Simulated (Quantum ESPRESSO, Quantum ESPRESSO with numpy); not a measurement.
# Carriers in MgS, part 5 of 5

How do electrons and holes move in MgS? Find the band edges, their curvature and the transport coefficients against doping.

Quantum ESPRESSO 7.5; DFT PBEsol, scalar-relativistic, plane waves, GBRV ultrasoft pseudopotentials.

So far. Step 6 (Bands along a path): On this path the gap is direct, 3.33 eV, with the valence top at Γ and the conduction bottom at Γ. Step 7 (Effective masses): The refined gap is 3.329 eV, within a few meV of the value on the ground-state mesh. The valence top is threefold here, which spin–orbit coupling would split.

### Step 8. Transport from the interpolated bands

Boltzmann transport with one relaxation time: doping only moves the chemical potential, and τ drops out of the Seebeck and Hall coefficients.

This step: DFT PBEsol, scalar-relativistic, plane waves, GBRV ultrasoft pseudopotentials (Quantum ESPRESSO with numpy post-processing).

This step gave:

| Item | Value |
| --- | --- |
| hole density-of-states mass at 300 K | 6.05 m_e, all valleys |
| electron density-of-states mass at 300 K | 0.259 m_e, all valleys; rough where light |
| gap used | 3.329 eV |

Rigid bands, constant relaxation time; rows that the mesh does not resolve are left out; x, y and z agree. Transport, by row, the first 40 of 48 rows:

| T (K) | doping (cm^-3, + holes) | mu - E_VBM (eV) | S x (uV/K) | sigma/tau x (1/(Ω m s)) | kappa_e/tau x (W/(m K s)) | S² sigma/tau x (W/(m K² s)) | R_H, B along z (cm³/C) | Lorenz number (1e-8 V²/K²) | conductivity mass (m_e) | minority/majority carriers | mean S with tau ~ 1/DOS (uV/K) |
| --- | --- | --- | --- | --- | --- | --- | --- | --- | --- | --- | --- |
| 300 | -1.00e21 | 3.967 | -29.1 | 6.42e19 | 4.65e14 | 5.44e10 | -0.00628 | 2.41 | 0.439 | 8.50e-68 | -12.9 |
| 300 | -3.00e20 | 3.772 | -47.5 | 2.32e19 | 1.75e14 | 5.25e10 | -0.0211 | 2.51 | 0.364 | 5.30e-64 | 13.4 |
| 300 | -1.00e20 | 3.611 | -39.7 | 9.22e18 | 6.85e13 | 1.45e10 | -0.0624 | 2.48 | 0.305 | 8.30e-61 | -11.3 |
| 300 | -3.00e19 | 3.458 | -76.3 | 3.07e18 | 2.06e13 | 1.79e10 | -0.209 | 2.23 | 0.275 | 1.00e-57 | -43 |
| 300 | -1.00e19 | 3.384 | -138.2 | 1.07e18 | 6.46e12 | 2.04e10 | -0.624 | 2.01 | 0.264 | 5.40e-56 | -98.1 |
| 300 | -3.00e18 | 3.334 | -228.5 | 3.25e17 | 1.83e12 | 1.70e10 | -2.07 | 1.88 | 0.26 | 1.20e-54 | -179.7 |
| 300 | -1.00e18 | 3.3 | -319 | 1.09e17 | 5.96e11 | 1.11e10 | -6.22 | 1.83 | 0.26 | 1.30e-53 | -267.3 |
| 300 | -1.00e17 | 3.238 | -515.5 | 1.09e16 | 5.90e10 | 2.89e9 | -62.2 | 1.81 | 0.259 | 1.50e-51 | -462.4 |
| 300 | 1.00e17 | 0.2127 | 911.8 | 1.94e15 | 1.01e10 | 1.62e9 | 51.9 | 1.74 | 1.45 | 1.50e-51 | 876.6 |
| 300 | 1.00e18 | 0.1531 | 713.4 | 1.94e16 | 1.01e11 | 9.89e9 | 5.19 | 1.74 | 1.45 | 1.50e-53 | 678.2 |
| 300 | 3.00e18 | 0.1247 | 618.8 | 5.83e16 | 3.04e11 | 2.23e10 | 1.73 | 1.74 | 1.45 | 1.70e-54 | 583.6 |
| 300 | 1.00e19 | 0.0934 | 515.1 | 1.94e17 | 1.01e12 | 5.15e10 | 0.519 | 1.74 | 1.45 | 1.50e-55 | 480 |
| 300 | 3.00e19 | 0.0644 | 420.8 | 5.82e17 | 3.05e12 | 1.03e11 | 0.173 | 1.75 | 1.45 | 1.60e-56 | 385.8 |
| 300 | 1.00e20 | 0.0316 | 318.4 | 1.93e18 | 1.03e13 | 1.96e11 | 0.0515 | 1.77 | 1.46 | 1.40e-57 | 283.8 |
| 300 | 3.00e20 | -0.0019 | 227.6 | 5.73e18 | 3.15e13 | 2.97e11 | 0.0169 | 1.83 | 1.48 | 1.20e-58 | 194.2 |
| 300 | 1.00e21 | -0.0505 | 137.4 | 1.86e19 | 1.11e14 | 3.50e11 | 0.00492 | 1.99 | 1.52 | 5.70e-60 | 108 |
| 600 | -1.00e21 | 3.959 | -57.1 | 6.36e19 | 8.96e14 | 2.08e11 | -0.00629 | 2.35 | 0.443 | 5.60e-34 | -21.8 |
| 600 | -3.00e20 | 3.752 | -86.1 | 2.28e19 | 3.57e14 | 1.69e11 | -0.0212 | 2.61 | 0.371 | 1.00e-31 | 18.3 |
| 600 | -1.00e20 | 3.59 | -91.8 | 8.96e18 | 1.46e14 | 7.55e10 | -0.063 | 2.71 | 0.315 | 7.10e-30 | -20.1 |
| 600 | -3.00e19 | 3.439 | -142 | 2.96e18 | 4.00e13 | 5.98e10 | -0.209 | 2.25 | 0.285 | 4.40e-28 | -86.7 |
| 600 | -1.00e19 | 3.349 | -219.2 | 1.02e18 | 1.26e13 | 4.91e10 | -0.627 | 2.05 | 0.276 | 7.60e-27 | -163.2 |
| 600 | -3.00e18 | 3.274 | -316.6 | 3.10e17 | 3.66e12 | 3.11e10 | -2.09 | 1.96 | 0.272 | 1.10e-25 | -259.1 |
| 600 | -1.00e18 | 3.214 | -409.4 | 1.04e17 | 1.21e12 | 1.74e10 | -6.26 | 1.94 | 0.271 | 1.00e-24 | -351.3 |
| 600 | -1.00e17 | 3.093 | -607 | 1.04e16 | 1.20e11 | 3.83e9 | -62.6 | 1.93 | 0.271 | 1.10e-22 | -548.6 |
| 600 | 1.00e17 | 0.4771 | 999.8 | 1.83e15 | 1.99e10 | 1.83e9 | 48.2 | 1.81 | 1.54 | 1.10e-22 | 958.3 |
| 600 | 1.00e18 | 0.358 | 801.4 | 1.83e16 | 1.99e11 | 1.18e10 | 4.82 | 1.81 | 1.54 | 1.10e-24 | 759.8 |
| 600 | 3.00e18 | 0.3012 | 706.8 | 5.50e16 | 5.96e11 | 2.75e10 | 1.61 | 1.81 | 1.54 | 1.20e-25 | 665.2 |
| 600 | 1.00e19 | 0.2388 | 603.1 | 1.83e17 | 1.99e12 | 6.66e10 | 0.482 | 1.81 | 1.54 | 1.10e-26 | 561.5 |
| 600 | 3.00e19 | 0.1816 | 508.6 | 5.49e17 | 5.97e12 | 1.42e11 | 0.161 | 1.81 | 1.54 | 1.20e-27 | 467 |
| 600 | 1.00e20 | 0.1181 | 405.4 | 1.83e18 | 1.99e13 | 3.01e11 | 0.0481 | 1.82 | 1.54 | 1.00e-28 | 364 |
| 600 | 3.00e20 | 0.0576 | 312.4 | 5.46e18 | 6.03e13 | 5.33e11 | 0.0159 | 1.84 | 1.55 | 1.10e-29 | 271.3 |
| 600 | 1.00e21 | -0.0177 | 214.4 | 1.80e19 | 2.06e14 | 8.27e11 | 0.00468 | 1.91 | 1.57 | 7.50e-31 | 174.2 |
| 900 | -1.00e21 | 3.946 | -82.6 | 6.27e19 | 1.29e15 | 4.27e11 | -0.0063 | 2.29 | 0.45 | 1.50e-22 | -24.1 |
| 900 | -3.00e20 | 3.722 | -121.3 | 2.22e19 | 5.20e14 | 3.26e11 | -0.0213 | 2.61 | 0.382 | 8.90e-21 | 1.9 |
| 900 | -1.00e20 | 3.554 | -147.2 | 8.51e18 | 2.16e14 | 1.84e11 | -0.0638 | 2.82 | 0.331 | 2.30e-19 | -43.5 |
| 900 | -3.00e19 | 3.4 | -207.1 | 2.79e18 | 6.49e13 | 1.20e11 | -0.212 | 2.58 | 0.303 | 5.70e-18 | -123 |
| 900 | -1.00e19 | 3.292 | -287.4 | 9.59e17 | 2.10e13 | 7.92e10 | -0.634 | 2.44 | 0.294 | 6.90e-17 | -207.9 |
| 900 | -3.00e18 | 3.189 | -386.1 | 2.91e17 | 6.23e12 | 4.34e10 | -2.11 | 2.38 | 0.291 | 8.60e-16 | -307.7 |
| 900 | -1.00e18 | 3.102 | -479.3 | 9.73e16 | 2.07e12 | 2.23e10 | -6.33 | 2.36 | 0.29 | 8.00e-15 | -401.2 |
| 900 | -1.00e17 | 2.922 | -677 | 9.74e15 | 2.06e11 | 4.47e9 | -63.3 | 2.35 | 0.289 | 8.10e-13 | -599.1 |

Mean of the diagonal. Table of Seebeck coefficient by p-type doping:

| p-type doping (cm^-3) | 300 K (μV/K) | 600 K (μV/K) | 900 K (μV/K) |
| --- | --- | --- | --- |
| 1.0e17 | 912 | 1000 | 1052 |
| 1.0e18 | 713 | 801 | 854 |
| 3.0e18 | 619 | 707 | 759 |
| 1.0e19 | 515 | 603 | 656 |
| 3.0e19 | 421 | 509 | 561 |
| 1.0e20 | 318 | 405 | 458 |
| 3.0e20 | 228 | 312 | 364 |
| 1.0e21 | 137 | 214 | 263 |

Table of density of states by energy, zero at the valence-band maximum; read off at these points:

| energy (eV) | density of states (states/eV/cell) |
| --- | --- |
| -1.4 | 1.44 |
| -1.2 | 1.96 |
| -1.0 | 2.98 |
| -0.8 | 3.03 |
| -0.6 | 3.12 |
| -0.4 | 3.32 |
| -0.2 | 1.87 |
| 0.0 | 0.311 |
| 0.2 | 0 |
| 0.4 | 0 |
| 0.6 | 0 |
| 0.8 | 0 |
| 1.0 | 0 |
| 1.2 | 0 |
| 1.4 | 0 |
| 1.6 | 0 |
| 1.8 | 0 |
| 2.0 | 0 |
| 2.2 | 0 |
| 2.4 | 0 |
| 2.6 | 0 |
| 2.8 | 0 |
| 3.0 | 0 |
| 3.2 | 0 |
| 3.4 | 0.0110 |
| 3.6 | 0.025 |
| 3.8 | 0.128 |
| 4.0 | 0.230 |
| 4.2 | 0.325 |
| 4.4 | 0.425 |
| 4.6 | 0.549 |
| 4.8 | 0.690 |

Settings: bands on 20×20×20 points, 1607 star functions (5 a point), sums on 120×120×120; no shift of the gap.

The thermal density-of-states mass of electrons, 0.26 mₑ, agrees with 0.25 mₑ from the curvature and the valley count.

### Step 9. Outcome

| Property | Result |
| --- | --- |
| gap | 3.329 eV, direct |
| valence-band maximum | Γ |
| conduction-band minimum | Γ |
| electron masses (mₑ) | 0.25, 0.25, 0.25 |
| hole masses along [100], from the top branch down (mₑ) | 1.45, 1.45, 0.314 |
| hole masses along [111], from the top branch down (mₑ) | 3.8, 3.8, 0.248 |
| Seebeck coefficient at 300 K, n-type 1e19 cm⁻³ (x, y, z) | -138, -138, -138 µV/K |
| Seebeck coefficient at 300 K, p-type 1e19 cm⁻³ (x, y, z) | 515, 515, 515 µV/K |

**Reading.** MgS has a direct gap of 3.33 eV at this level, from Γ to Γ, with conductivity masses of 0.25 mₑ (from the curvature) for electrons and 1.4 mₑ (thermal average) for holes. The conduction valley is nearly isotropic. The valence top is 3-fold degenerate, so holes have several branches whose masses depend on direction. At 1e20 cm⁻³ and 300 K the power factor over τ is larger for holes, by a factor of 14; equal relaxation times are assumed, which favours heavy bands. Between 1e17 and 1e18 cm⁻³ the Seebeck coefficient of holes falls by 198 µV/K, the (k/e) ln 10 = 198 µV/K a decade of a non-degenerate gas. Semilocal functionals usually give gaps that are too small, and light masses that are too light along with them. Without spin–orbit coupling the valence top is threefold; the coupling would split off one band and change the heavy-hole masses.

Wall times in the study that this comes from, which may hold more runs than are used here (Quantum ESPRESSO's pw.x, PBEsol, MgS, 2 atoms, cutoff 45 Ry), all on 4 MPI ranks of Arm Neoverse V2, shared host:

| run | k-mesh | dense mesh | runs | wall time |
| --- | --- | --- | --- | --- |
| SCF | 6×6×6 | – | 2 | 2.5 to 3.2 s each |
| cell relaxation | 6×6×6 | – | 1 | 10 s |
| states at fixed density | 20×20×20 | 20×20×20 | 1 | 18 s |
| bands at fixed density | – | – | 2 | 4.6 to 15 s each |

Each time is that of one step. Some steps read the files of earlier runs, which need not all be listed here.

[Hosts, paths, dates, database ids (printed as entryN), source tags and the programs' standing remarks are cut or masked in the printed files.]
